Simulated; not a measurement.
# Bands by layer and vacuum level of monolayer T-TiS2, part 2 of 2

Aim: the bands that angle-resolved photoemission would see on monolayer T-TiS2, and the vacuum level.

DFT, PBEsol, plane-wave PAW, scalar-relativistic; PAW set soft_1.

So far, gap on the k-mesh (eV): step 2 (relaxation) 0.0562.

## 3. Layer-resolved bands, DOS and potential (continued)

A(k,E), top over k along the path and E. Zero: valence-band maximum.

Ten even steps from '_' (0.01 eV⁻¹) to '@' (0.94 eV⁻¹), each cell a mean:
```
::::........--====--::..__..::--::::::..__________..::::::::
______............______________....________________________
____________....__________________....______________________
::......::::::::::::....__....::::::::....____________....::
__..........::::::----::::::--::::..__________________....__
__________..........::------::::........__________....______
____________________..==%%++......................__________
____________......::==**--++++--::....______________________
________..::====++####::..::**####**++::........____________
____..::==--::--====::------::==::--==####**++++==....______
::--==--::::----==..__________..--......::==++++**##++==--::
@@%%**==++++====::..............--==::::::::------==**##%%@@
====++####++------::--======--::::==++--==++++++++**##++====
..--==--::====::::::::..__....::::::--==--..........::==--..
##++----==++++++==..__________..--++++==========--------++##
##******++::....::----::::::----::..::----::::::::::::==****
........______________........__________::--::..::::----....
__________________________________________..::--::::..______
____________________________________________________________
____________________________________________________________
____________________________________________________________
____________________________________________________________
```
Columns: k along the path (Å⁻¹) from 0 to 2.90; rows upwards: E (eV) from -7.67 to 3.27.

A(k,E), middle over k along the path and E. Zero: valence-band maximum.

Ten even steps from '_' (0.01 eV⁻¹) to '@' (1.86 eV⁻¹), each cell a mean:
```
++==----::--==**++==::..__..::----====--....____..::--====++
....::::::::::......__________....::........____............
----::::------::....____________..::::----========----------
@@@@@@@@%%**++++==--::......::--++**######%%%%%%%%@@@@@@@@@@
******++++++++++++++++==--==++++==::::::::::::::::::--++++**
........::------====**##%%##**====--::::..........----::....
__________________....--==--........::::--------::..________
__________________..::::..::::..____________________________
____________......::::..__..::::::....______________________
________..____........................::::........__________
........____......______________..______........::::::......
==--::::::::::....................::................::----==
....::----::..::::--==++++++==--::::::::--------------::....
____......::::..::::::......::::::....::....__________....__
::........::--==--..__________..::==--::......____........::
::::::::::........::::::::::::::......::..____________..::::
______________________......____________....______......____
______________________________________________....__________
____________________________________________________________
____________________________________________________________
____________________________________________________________
____________________________________________________________
```
Columns: k along the path (Å⁻¹) from 0 to 2.90; rows upwards: E (eV) from -7.67 to 3.27.

Peaks of A(k,E) at the labelled points: for each region the eleven nearest the zero at most, each over 6 % of that point's highest, and the highest may be left out; weight and spread sum the levels within three half widths or 0.3 eV, so near peaks share levels. Peaks of the spectral function, the first 40 of 54 rows:

```csv
point,weight on,E (eV),A (1/eV),weight near the peak,rms spread of levels (eV)
K,total,-4.23,4.304,3,0.075
K,total,-2.41,3.882,3,0.122
K,total,1.05,1.977,3,0.277
K,total,1.61,3.405,3,0.277
K,total,3.29,3.247,2,0
K,top,-4.23,1.229,0.866,0.077
K,top,-2.43,1.107,0.915,0.128
K,top,1.07,0.102,0.198,0.238
K,top,1.63,0.268,0.198,0.238
K,top,3.29,0.433,0.268,0
K,middle,-4.25,0.869,0.576,0.064
K,middle,-2.39,1.089,0.705,0.069
K,middle,1.05,1.404,2.187,0.275
K,middle,1.61,2.491,2.187,0.275
K,middle,3.29,1.943,1.194,0
Γ,total,-4.65,1.653,1,0
Γ,total,-2.91,3.263,2,0
Γ,total,-1.35,1.773,1,0
Γ,total,0.03,3.99,4,0.194
Γ,total,0.37,4.033,4,0.194
Γ,total,1.13,1.951,1,0
Γ,top,-4.65,0.413,0.252,0
Γ,top,-2.91,0.565,0.342,0
Γ,top,-1.35,0.515,0.299,0
Γ,top,0.01,1.242,0.836,0.12
Γ,top,1.13,0.308,0.157,0
Γ,middle,-4.65,0.625,0.377,0
Γ,middle,-2.91,1.425,0.881,0
Γ,middle,-1.35,0.318,0.159,0
Γ,middle,0.39,2.407,1.558,0.099
Γ,middle,1.13,0.9,0.454,0
M,total,-5.33,1.666,1,0
M,total,-4.11,1.74,1,0
M,total,-2.83,3.296,2,0.027
M,total,-1.91,2.05,2,0.224
M,total,-1.47,1.986,2,0.224
M,total,0.07,1.717,1,0
M,total,1.47,2.041,2,0.186
M,total,1.81,2.032,2,0.186
M,top,-5.31,0.469,0.281,0
```

The DOS has structure finer than the step of the table below, so its rows give means over 1 eV, whole bins alone (the curve runs from -15.4 to 5.80 eV). Peaks (eV: height): total -12.0: 7.06, -4.1: 5.68, -2.8: 8.56, 1.5: 7.07; S 3p -4.1: 4.45, -2.8: 5.42, -1.8: 3.43, -1.4: 2.54; Ti 3d -2.8: 2.91, 0.7: 2.52, 1.5: 5.82, 3.0: 2.39; S 3s -12.0: 6.20; Ti 4s -13.4: 0.266, -13.1: 0.274, -12.7: 0.268, -12.4: 0.204.

* holds the states left over by the projection beside any projected weight of its own. DOS against E, zero at the valence-band maximum; means over each step; values in states/eV/cell:

```csv
E (eV),total,S 3p,Ti 3d,S 3s,Ti 4s,Ti 4p*
-14,0.0734,0.00121,7.9e-5,0.0408,0.0311,7.9e-5
-13,0.776,0.0222,0.00681,0.515,0.227,0.00439
-12,3.15,0.0426,0.245,2.75,0.0855,0.0212
-11,2.6e-5,0,0,2.4e-5,0,0
-10,0,0,0,0,0,0
-9,0,0,0,0,0,0
-8,0,0,0,0,0,0
-7,0,0,0,0,0,0
-6,0.00166,0.00112,3.1e-4,1.5e-5,2.0e-4,1.5e-5
-5,1.03,0.708,0.195,0.0242,0.0885,0.0132
-4,2.97,2.21,0.529,0.0895,0.0806,0.0585
-3,3.82,2.52,1.16,0.0526,0.0254,0.0549
-2,2.44,1.95,0.361,0.0600,0.0164,0.0447
-1,1.66,1.42,0.193,0.0144,0.00271,0.0246
0,0.855,0.204,0.610,0.0131,0.00731,0.0210
1,2.80,0.540,2.19,0.00983,0.0102,0.0482
2,2.44,0.375,2.01,0.00237,0.0315,0.0216
3,2.27,0.788,1.28,0.0773,0.00136,0.125
4,1.73,0.615,0.956,0.0873,0.00761,0.0678
5,0.0906,0.00153,9.6e-4,0.00601,0.00985,0.0723
```

This run's widths, added to any smearing of the DOS itself: Gaussian 0.6 eV, Lorentzian 0.05 eV plus 0.05 an eV of depth. Table of intensity by binding energy, zero at the valence-band maximum; values in % of the maximum within 13 eV:

```csv
binding energy (eV),21.2 eV,40.8 eV,1486.7 eV,2150 eV,9251.7 eV
-1.0,0.676,0.547,0.370,0.293,0.169
-0.5,1.37,1.37,0.605,0.459,0.229
0.0,4.97,5.55,1.76,1.25,0.467
0.5,15.3,9.74,5.93,4.12,1.14
1.0,41.5,20.7,16.7,11.6,3.07
1.5,57.4,31.9,23.6,16.6,5.12
2.0,58.4,37.0,24.3,17.4,6.05
2.5,79.5,73.6,29.8,21.2,7.53
3.0,92.5,92.1,32.5,22.7,7.35
3.5,52.6,45.4,20.6,14.8,5.67
4.0,65.7,47.3,28.6,21.1,8.95
4.5,51.2,37.8,22.3,16.5,7.23
5.0,24.1,18.6,10.8,8.17,4.02
5.5,8.74,6.88,4.17,3.21,1.73
6.0,2.57,2.17,1.57,1.28,0.840
6.5,1.30,1.22,1.11,0.968,0.742
7.0,0.846,0.916,1.04,0.943,0.796
7.5,0.608,0.790,1.09,1.03,0.921
8.0,0.463,0.758,1.25,1.20,1.12
8.5,0.366,0.800,1.52,1.48,1.42
9.0,0.297,0.927,1.98,1.94,1.90
9.5,0.247,1.19,2.75,2.72,2.68
10.0,0.209,1.70,4.18,4.16,4.13
10.5,0.179,2.88,7.32,7.31,7.28
11.0,-,6.45,16.6,16.6,16.6
11.5,-,19.7,50.9,50.9,50.8
12.0,-,37.8,98.7,98.7,98.7
12.5,-,26.5,72.8,72.9,73.1
13.0,-,12.4,37.1,37.2,37.6
13.5,-,6.30,19.6,19.7,20.1
14.0,-,3.00,9.07,9.10,9.27
14.5,-,1.58,4.53,4.54,4.59
15.0,-,0.999,2.77,2.77,2.79
```

Maxima picked by a test of local sharpness, so broad peaks and shoulders can be missing; peaks within 0.45 eV of a curve's cut are left out. Valence peaks, by row:

```csv
photon energy (eV),binding energy (eV),height (% of the maximum within 13 eV),main shell,its share (%)
21.2,4.124,67.73,S 3p,77.52
21.2,2.824,100,S 3p,64.99
21.2,1.724,60.77,S 3p,83.42
40.8,12.07,38.11,S 3s,67.56
40.8,4.124,48.35,Ti 3d,78.12
40.8,2.824,100,Ti 3d,87.72
1487,12.07,100,S 3s,98.03
1487,4.124,29.41,S 3p,74.97
1487,2.824,35.23,S 3p,77.48
1487,1.774,25.28,S 3p,84
2150,12.07,100,S 3s,98.32
2150,4.124,21.64,S 3p,69.41
2150,2.824,24.68,S 3p,75.32
2150,1.774,17.97,S 3p,80.49
9252,12.07,100,S 3s,98.41
9252,4.124,9.135,S 3s,50.88
9252,2.774,8.142,S 3s,46.35
```

From the valence-band maximum. The planar mean, electrostatic potential by z:

```
z (Å)  planar mean, electrostatic potential (eV)
  0.0                                       5.79
  0.5                                       5.79
  1.0                                       5.79
  1.5                                       5.79
  2.0                                       5.79
  2.5                                       5.79
  3.0                                       5.79
  3.5                                       5.79
  4.0                                       5.79
  4.5                                       5.79
  5.0                                       5.78
  5.5                                       5.72
  6.0                                       5.44
  6.5                                       4.06
  7.0                                      -2.07
  7.5                                      -6.85
  8.0                                      -6.99
  8.5                                      -8.34
  9.0                                      -10.1
  9.5                                      -7.31
 10.0                                      -7.29
 10.5                                      -6.10
 11.0                                      0.516
 11.5                                       4.73
 12.0                                       5.58
 12.5                                       5.75
 13.0                                       5.78
 13.5                                       5.79
 14.0                                       5.79
 14.5                                       5.79
 15.0                                       5.79
 15.5                                       5.79
 16.0                                       5.79
 16.5                                       5.79
 17.0                                       5.79
 17.5                                       5.79
```

The intensity has structure finer than the step of the table below, so its rows give means over 1 eV, whole bins alone (the curve runs from -15.4 to 1.40 eV). Peaks (eV: height): S K-beta -2.8: 100.0; S K-beta, E along x -2.8: 101; S K-beta, E along y -2.8: 101; S K-beta, E along z -2.9: 98.2; S L2,3 -12.1: 99.6.

Shapes are the site's partial DOS without matrix elements, which overweights lines from ligand s bands. Table of intensity by emission energy less the core level's binding energy, zero at the valence-band maximum; means over each step; values in % of the unpolarised maximum:

```
emission energy less the core level's binding energy (eV)  S K-beta  S K-beta, E along x  S K-beta, E along y  S K-beta, E along z  S L2,3  Ti L-alpha
                                                      -14     0.694                0.626                0.626                0.828    8.96       0.969
                                                      -13      1.29                 1.15                 1.15                 1.57    36.6        4.00
                                                      -12      1.61                 1.47                 1.47                 1.90    82.7        11.4
                                                      -11      1.14                 1.10                 1.10                 1.23    19.1        3.47
                                                      -10      1.16                 1.18                 1.18                 1.14    4.14        1.05
                                                       -9      1.54                 1.59                 1.59                 1.44    1.83       0.747
                                                       -8      2.31                 2.42                 2.42                 2.08    1.05       0.833
                                                       -7      4.08                 4.39                 4.39                 3.46   0.707        1.29
                                                       -6      10.6                 12.0                 12.0                 7.69   0.611        3.65
                                                       -5      39.6                 44.7                 44.7                 29.4    1.74        19.8
                                                       -4      77.0                 79.3                 79.3                 72.5    3.96        43.2
                                                       -3      91.8                 91.4                 91.4                 92.4    3.08        80.0
                                                       -2      85.3                 81.1                 81.1                 93.8    2.96        41.2
                                                       -1      58.0                 49.2                 49.2                 75.6   0.992        18.6
                                                        0      15.4                 14.0                 14.0                 18.1   0.245        6.24
```

Window up to 5.8 eV. Shell moments, by row:

```csv
element,shell,occupied states an atom,centre of occupied part (eV),rms width of occupied part (eV),centre up to the window's top (eV),rms width up to the window's top (eV)
S,3s,1.775,-11.59,2.324,-10.79,4.058
S,3p,4.475,-2.91,1.457,-1.749,2.623
Ti,4s,0.5582,-9.506,4.336,-7.916,5.836
Ti,4p*,0.2238,-3.985,3.155,2.067,4.252
Ti,3d,2.745,-3.816,2.807,0.3168,3.134
```

Table of broadened DOS, unweighted empty DOS by E, zero at the valence-band maximum; read off at these points:

```csv
E (eV),"broadened DOS, unweighted empty DOS (states/eV/cell)"
-0.95,3.9e-5
-0.75,7.9e-4
-0.55,0.00908
-0.35,0.0623
-0.05,0.462
0.15,1.06
0.35,1.75
0.55,2.24
0.75,2.34
0.95,2.34
1.15,2.85
1.45,4.50
1.55,4.75
1.65,4.63
1.85,3.37
2.05,1.65
2.25,0.575
2.45,0.392
2.65,0.932
2.85,1.88
3.15,2.93
3.35,3.17
3.45,3.20
3.55,3.16
3.75,2.78
3.95,1.99
4.15,1.06
4.35,0.390
4.65,0.0441
4.85,0.0293
5.05,0.0892
5.25,0.221
```

Recipe: projected DOS times atomic cross section and asymmetry factor (linear light, 30° from the polarisation), occupied states only, Fermi edge at 77 K, a Lorentzian width of 0.05 eV growing by 0.05 eV per eV of binding energy, and a resolution of 0.6 eV. Each atom is damped by exp[−depth/(λ cos θ)], θ = 0° from the normal, λ from the universal curve. Curves are cut 10 eV under the photon energy, above any shell that the free atom's threshold puts out of reach, or at the lower edge of the window: 10.9 eV at 21.2 eV, 15.4 eV at 40.8 eV, 15.4 eV at 1486.7 eV, 15.4 eV at 2150 eV and 15.4 eV at 9251.7 eV. A star in tables and legends marks shells that hold the states left over by the projection (1.0 % of the filled ones), a stand-in for orbitals that the files don't project on. Matrix elements of the solid and inelastic losses aren't modelled, nor non-dipole terms, which matter above 3 keV.

Share of each shell in the spectrum's area (%), by photon energy:

| shell | 21.2 eV | 40.8 eV | 1486.7 eV | 2150 eV | 9251.7 eV |
| --- | --- | --- | --- | --- | --- |
| S 3s | 0.0 | 16.8 | 63.2 | 71.3 | 89.2 |
| S 3p | 74.8 | 13.0 | 31.4 | 24.0 | 6.1 |
| Ti 4s | 0.1 | 0.7 | 2.3 | 2.8 | 4.5 |
| Ti 3d | 25.0 | 69.4 | 3.0 | 1.7 | 0.1 |

Regions along c: top from 10.0 to 14.3 Å, middle from 8.3 to 9.5 Å.

States with weight above 0.08 nearest the zero at K of the zone, within the window kept, -5.3 to 3.3 eV (levels that the program groups as degenerate share a row):

```csv
E (eV),"weight, total","weight, top","weight, middle"
-4.28,2.00,0.54,0.46
-4.12,1.00,0.33,0.12
-2.66,1.00,0.39,0.06
-2.40,2.00,0.53,0.65
1.03,1.00,0.04,0.71
1.62,2.00,0.16,1.47
3.28,2.00,0.27,1.19
```

States with weight above 0.08 nearest the zero at Γ of the zone, within the window kept, -5.3 to 3.3 eV (levels that the program groups as degenerate share a row):

```
E (eV)  weight, total  weight, top  weight, middle
 -4.65           1.00         0.25            0.38
 -2.91           2.00         0.34            0.88
 -1.36           1.00         0.30            0.16
  0.00           2.00         0.75            0.11
  0.39           2.00         0.09            1.45
  1.13           1.00         0.16            0.45
```

States with weight above 0.08 nearest the zero at M of the zone, within the window kept, -5.3 to 3.3 eV (levels that the program groups as degenerate share a row):

```csv
E (eV),"weight, total","weight, top","weight, middle"
-5.33,1.00,0.28,0.21
-4.11,1.00,0.34,0.14
-2.86,1.00,0.25,0.36
-2.81,1.00,0.23,0.29
-1.92,1.00,0.32,0.21
-1.47,1.00,0.33,0.12
0.07,1.00,0.15,0.50
1.45,1.00,0.01,0.91
1.82,1.00,0.03,0.81
```

The largest force component on a free atom is 0.061 eV/Å. The relaxation held a dispersion term that this run leaves out, so the two needn't agree; the term doesn't enter the levels.

## 4. Outcome

| Item | Value |
| --- | --- |
| ionisation potential | 5.79 eV |
| electron affinity (Kohn–Sham) | 5.72 eV |

**Reading.** The valence top of monolayer T-TiS2 lies 5.79 eV below the vacuum and the lowest empty level 5.72 eV. The gap on the path is indirect, from Γ to M. At 21.2 eV the valence spectrum has its highest listed peaks within 10.5 eV at 1.7 eV (S 3p), 2.8 eV (S 3p) and 4.1 eV (S 3p). At 1486.7 eV the valence spectrum has its highest listed peaks within 13 eV at 1.8 eV (S 3p), 2.8 eV (S 3p), 4.1 eV (S 3p) and 12.1 eV (S 3s). The shell named is the one with most of the intensity, cross sections included, not always the one with most states there. In the main run, from 1486.7 eV towards hard X-rays the S 3s share grows by 26 points, as its cross section falls more slowly with photon energy than those of the shells it gains on. The in-plane lattice is the parent's, not this functional's own, and band edges are sensitive to such strain. The affinity uses the Kohn–Sham gap, which is too small, so the true affinity is lower and the true ionisation potential usually higher.

Wall times of the underlying runs (TiS2, 3 atoms, cutoff 420 eV), all on 4 threads of Arm Neoverse V2, shared host:

| run | level | k-mesh | wall time |
| --- | --- | --- | --- |
| relaxation of atoms | PBEsol+D3(BJ) | 6×6×1 | 1.8 s |
| SCF, states at listed k-points and DOS | PBEsol | 12×12×1 | 2.5 s |

[Logs are printed without paths, hosts, clocks, repeated set-up lines and the standing remarks that a program may print on its own settings, such as how far it seeks lower states.]

[Hosts, paths, dates, database ids (printed as entryN), source tags and the programs' standing remarks are cut or masked in the printed files.]

[Maps of the electrostatic potential energy from the program leave out the sawtooth potential of an applied field or a dipole correction, so their vacuum need not be flat; work functions include it.]
